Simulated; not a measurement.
# KLaMgWO6 (F-43m): converging the G0W0 gap, part 2 of 2

Wanted: a G0W0 gap for KLaMgWO6 (F-43m) that is converged in bands and cutoff, or an estimate of the limit.

G0W0 on PBE, plane waves, PAW; PAW set soft_1. Known limits of the many-body steps: not at the basis limit; f levels unsure; no spin-orbit coupling; coarse k mesh.

So far. Step 4 (700 empty bands, screening to 180 eV): Against the run with 4×4×4 mesh, 325 empty bands, screening to 108 eV, PAW set soft_1 files, the gap moves by +0.03 eV.

## (5) Changing the k mesh: 2×2×2 mesh, 325 empty bands, screening to 108 eV, PAW set soft_1 files

A second mesh at equal bands and cutoff isolates the sampling error. Bands and cutoff differ from the step before, so it is read against an earlier run that matches them.

Input file input.yaml:

```yaml
crystal:
  lattice:
    - [0.0, 3.99643456, 3.99643456]
    - [3.99643456, 0.0, 3.99643456]
    - [3.99643456, 3.99643456, 0.0]
  atoms:
    - { symbol: K, position: [0.75, 0.75, 0.75] }
    - { symbol: La, position: [0.25, 0.25, 0.25] }
    - { symbol: Mg, position: [0.0, 0.0, 0.0] }
    - { symbol: W, position: [0.5, 0.5, 0.5] }
    - { symbol: O, position: [0.74286857, 0.25713143, 0.25713143] }
    - { symbol: O, position: [0.25713143, 0.74286857, 0.74286857] }
    - { symbol: O, position: [0.74286857, 0.74286857, 0.25713143] }
    - { symbol: O, position: [0.25713143, 0.25713143, 0.74286857] }
    - { symbol: O, position: [0.25713143, 0.74286857, 0.25713143] }
    - { symbol: O, position: [0.74286857, 0.25713143, 0.74286857] }
kpoints:
  mp_grid: { grid: [2, 2, 2] }
hamiltonian:
  xc: pbe
  pseudopotentials: { kind: paw, paw: { folder: soft_1 } }
scf:
  occupations: { method: fixed }
gw:
  n_empty_bands: 325
  ecut_chi: 108
  qp_bands: [v3, c3]
  qp_kpoints: band_edges
  screening: { model: contour_deformation }
```

Command:

```bash
$ dft run input.yaml --threads 2 --pin off --max-ram 92160MiB --backend cuda --events-out ev --progress --plain --runs-dir out --devices 1 --max-vram 13GiB
```

Numbers of over 12 decimals in the logs are rounded to 6 here.

The program printed:

```text
GPUs: using 1 of 1 available (devices: 1).
[...]
GPU FFT provider: cuFFT
GPU libraries: cuBLAS 13.8.2, cuFFT 12.4.0, cuSOLVER 12.3.4
Crystal: 10 atoms, lattice volume = 127.658 Å³
Basis set: ecut = 420 eV, 2445 PW (Γ)
Bands: 50, of which v1, the nominal top of the filled ones, is band 40 counted from 1 (39 counted from 0)
Symmetry: 24 space group operations
[...]
k-points: 3 of 8
[...]
2    39      8.3844   -25.9260     4.9332   -20.5171  0.7223     7.9034     7.9087  root
     2    40      9.1113   -25.9242     4.8206   -20.7169  0.7233     8.7215     8.7246  root
     2    41     11.6426   -15.2165    -5.6290   -22.4503  0.7534    13.3137    13.2474  root
     2    42     12.2982   -20.3054   -10.9252   -34.3534  0.6546    16.2205    15.4211  root ?
     2    43     12.3066   -20.3482   -10.5981   -34.0407  0.6581    16.1515    15.4010  root ?
[key lines of the parts left out:]
SCF converged after 10 iterations
Free energy (F): -23513.289404 eV
Fermi energy:    9.154347 eV
```

Run time: 10 s. Hardware: 1 × NVIDIA H100 80GB HBM3 (shared by 6 runs) with 2 threads of AMD EPYC 7R13 (Zen 3), shared host; peak memory 1.2 GiB.

Numbers from this step:

```
bands summed                                 : 365
RPA ε∞ on this mesh (eigenvalues)            : 5.481, 5.481, 5.481
plane waves in the screening matrix          : 331
G0W0 gap on the mesh                         : 4.265 eV
k of the valence top                         : 0, 0, 0
k of the conduction bottom                   : 0, 0, 0
starting gap on the mesh                     : 2.488 eV
least direct G0W0 gap on the computed points : 4.265 eV
```

Against the run with 4×4×4 mesh, 325 empty bands, screening to 108 eV, PAW set soft_1 files, the gap moves by −0.10 eV, while the start moved by −0.04 eV.

## (6) Changing the frequency model: 4×4×4 mesh, 700 empty bands, screening to 180 eV, plasmon pole, PAW set soft_1 files

A plasmon pole stands in for the full frequency dependence of the screening; this run shows what that costs in accuracy. Bands and cutoff differ from the step before, so it is read against an earlier run that matches them.

input.yaml, as its differences from that of step 5:

```diff
@@ -17,3 +17,3 @@
 kpoints:
-  mp_grid: { grid: [2, 2, 2] }
+  mp_grid: { grid: [4, 4, 4] }
 hamiltonian:
@@ -24,6 +24,6 @@
 gw:
-  n_empty_bands: 325
-  ecut_chi: 108
+  n_empty_bands: 700
+  ecut_chi: 180.0
   qp_bands: [v3, c3]
   qp_kpoints: band_edges
-  screening: { model: contour_deformation }
+  screening: { model: godby_needs }
```

The program printed:

```text
GPUs: using 1 of 1 available (devices: 1).
[...]
GPU FFT provider: cuFFT
GPU libraries: cuBLAS 13.8.2, cuFFT 12.4.0, cuSOLVER 12.3.4
Crystal: 10 atoms, lattice volume = 127.658 Å³
Basis set: ecut = 420 eV, 2445 PW (Γ)
Bands: 50, of which v1, the nominal top of the filled ones, is band 40 counted from 1 (39 counted from 0)
Symmetry: 24 space group operations
[...]
k-points: 8 of 64 (time reversal used)
[...]
7    39      8.5158   -25.3569     4.5497   -20.2065  0.7676     7.9127     7.9151  root
     7    40      8.7531   -25.4499     4.6188   -20.2459  0.7667     8.1655     8.1679  root
     7    41     12.0032   -18.3404    -7.2399   -28.6036  0.7870    15.0811    15.0266  root
     7    42     12.2586   -18.2452    -7.3784   -28.6635  0.7867    15.3470    15.2985  root
     7    43     12.2680   -20.3286    -9.3790   -33.9462  0.7767    16.6507    16.5065  root ?
[key lines of the parts left out:]
SCF converged after 10 iterations
Free energy (F): -23513.535374 eV
Fermi energy:    9.110940 eV
```

The job ended after 52 s (1 × NVIDIA H100 80GB HBM3 (shared by 6 runs) with 2 threads; peak memory 4.4 GiB).

Numbers from this step:

```yaml
bands_summed: 740
plasmon_pole_fit_frequency: 29.40 eV
rpa_eps_infinity_on_this_mesh_eigenvalues: 4.670, 4.670, 4.670
plane_waves_in_the_screening_matrix: 725
g0w0_gap_on_the_mesh: 4.419 eV
k_of_the_valence_top: 0, 0, 0
k_of_the_conduction_bottom: 0, 0, 0
starting_gap_on_the_mesh: 2.524 eV
least_direct_g0w0_gap_on_the_computed_points: 4.419 eV
```

Against the run with 4×4×4 mesh, 700 empty bands, screening to 180 eV, PAW set soft_1 files, the gap moves by +0.03 eV.

## (7) Changing the files and raising the bands: 4×4×4 mesh, 1037 empty bands, screening to 234 eV, hard PAW files

Other atomic data (hard PAW) test the pseudisation: the cutoff goes from 420 to 930 eV and the valence electrons from 80 to 94, which opens shells that were frozen. Bands and screening cutoff change too, so the step is no clean test of the files.

This step: G0W0 on PBE, plane waves, PAW.

input.yaml, as its differences from that of step 6:

```diff
@@ -20,3 +20,3 @@
   xc: pbe
-  pseudopotentials: { kind: paw, paw: { folder: soft_1 } }
+  pseudopotentials: { kind: paw, source: dft }
 scf:
@@ -24,6 +24,6 @@
 gw:
-  n_empty_bands: 700
-  ecut_chi: 180.0
+  n_empty_bands: 1037
+  ecut_chi: 234.0
   qp_bands: [v3, c3]
   qp_kpoints: band_edges
-  screening: { model: godby_needs }
+  screening: { model: contour_deformation }
```

The program printed:

```text
GPUs: using 1 of 1 available (devices: 1).
[...]
GPU FFT provider: cuFFT
GPU libraries: cuBLAS 13.8.2, cuFFT 12.4.0, cuSOLVER 12.3.4
Crystal: 10 atoms, lattice volume = 127.658 Å³
Basis set: ecut = 930 eV, 8291 PW (Γ)
Bands: 57, of which v1, the nominal top of the filled ones, is band 47 counted from 1 (46 counted from 0)
Symmetry: 24 space group operations
[...]
k-points: 8 of 64 (time reversal used)
[...]
7    46      9.2239   -25.3574     4.3216   -20.2020  0.7172     8.3739     8.3900  root
     7    47      9.4611   -25.4547     4.3831   -20.2456  0.7159     8.6193     8.6351  root
     7    48     12.7271   -18.2606    -7.8930   -28.4251  0.7054    15.2548    14.9986  root ?
     7    49     12.9825   -17.8803    -7.7458   -27.7598  0.7040    15.3313    15.1162  root ?
     7    50     12.9993   -20.2874   -10.7081   -33.8714  0.6629    16.5382    15.8752  root ?
[key lines of the parts left out:]
SCF converged after 10 iterations
Free energy (F): -31037.378808 eV
Fermi energy:    9.818845 eV
```

Run time: 1.7 min. Hardware: 1 × NVIDIA H100 80GB HBM3 (shared by 6 runs) with 2 threads; peak memory 4.3 GiB.

This step gave:

| Property | Result |
| --- | --- |
| bands summed | 1084 |
| RPA ε∞ on this mesh (eigenvalues) | 4.666, 4.666, 4.666 |
| plane waves in the screening matrix | 1037 |
| G0W0 gap on the mesh | 4.409 eV |
| k of the valence top | 0, 0, 0 |
| k of the conduction bottom | 0, 0, 0 |
| starting gap on the mesh | 2.533 eV |
| least direct G0W0 gap on the computed points | 4.409 eV |

Against the run with 4×4×4 mesh, 700 empty bands, screening to 180 eV, PAW set soft_1 files, the gap moves by +0.017 eV.

## (8) Side by side

Times are wall times on 1 × NVIDIA H100 80GB HBM3 (shared by 6 runs) with 2 threads of AMD EPYC 7R13 (Zen 3), shared host, good to a factor of about two.

```
 mesh           files            frequency  bands summed  cutoff (eV)  start (eV)  G0W0 (eV)     time  host memory (GiB)
4×4×4  PAW set soft_1  contour deformation           155           54       2.524      4.499     12 s                1.2
4×4×4  PAW set soft_1  contour deformation           365          108       2.524      4.363     15 s                1.5
4×4×4  PAW set soft_1  contour deformation           740          180       2.524      4.392     23 s                2.2
2×2×2  PAW set soft_1  contour deformation           365          108       2.488      4.265     10 s                1.2
4×4×4  PAW set soft_1         plasmon pole           740          180       2.524      4.419     52 s                4.4
4×4×4        hard PAW  contour deformation          1084          234       2.533      4.409  1.7 min                4.3
```

How the two edges are built up, in eV (the quasiparticle level is the starting level plus Σx plus Σc less Vxc):

```
      run               edge  start      Σx     Σc     Vxc     Z     QP
155 bands        valence top   9.11  -25.99   4.94  -20.93  0.73   8.99
155 bands  conduction bottom  11.86  -14.88  -4.17  -20.68  0.78  13.49
365 bands        valence top   9.11  -25.99   4.69  -20.93  0.73   8.74
365 bands  conduction bottom  11.86  -14.88  -4.56  -20.68  0.77  13.10
740 bands        valence top   9.11  -25.99   4.46  -20.93  0.72   8.51
740 bands  conduction bottom  11.86  -14.88  -4.76  -20.68  0.77  12.90
```

 Where G0W0 reorders the edges (155 bands, 365 bands and 740 bands), the two states listed lie further apart at the start than the starting gap.

## (9) Summary of results

| Property | Result |
| --- | --- |
| 155 bands, 54 eV | 4.499 eV |
| 365 bands, 108 eV | 4.363 eV |
| 740 bands, 180 eV | 4.392 eV |
| mesh and start | 4×4×4, PBE |

**Reading.** From 155 to 740 bands the gap moves by −0.11 eV. Σc changes by −0.48 eV at the valence top and −0.59 eV at the conduction bottom, so the levels themselves move more than the gap between them. The gap turns back along the series, so no limit is drawn from it. On the 2×2×2 mesh in place of 4×4×4 the gap differs by −0.10 eV, of which −0.04 eV is already in the start. The plasmon-pole model gives +0.03 eV against contour deformation, 1 % of the correction, and saved no time in this program. With hard PAW files and 1084 bands the gap is 4.41 eV. Empty 4f levels lie among the conduction bands. Their place in the start is unsure; it enters the screening, and the edge itself where they lie low. The many-body steps are scalar-relativistic: spin-orbit coupling is not in them.

[Paths, hosts, dates, memory and timing lines, banners, echoed tables and standing remarks are left out of the program output.]

[Logs are printed without paths, hosts, clocks, repeated set-up lines and the standing remarks that a program may print on its own settings, such as how far it seeks lower states.]

[Runs of the session that timed out or met a known fault of the program may be left out.]

[Cells called generated may have been cut or substituted from an entry of the Crystallography Open Database or the Materials Project.]

[Hosts, paths, dates, database ids (printed as entryN), source tags and the programs' standing remarks are cut or masked in the printed files.]
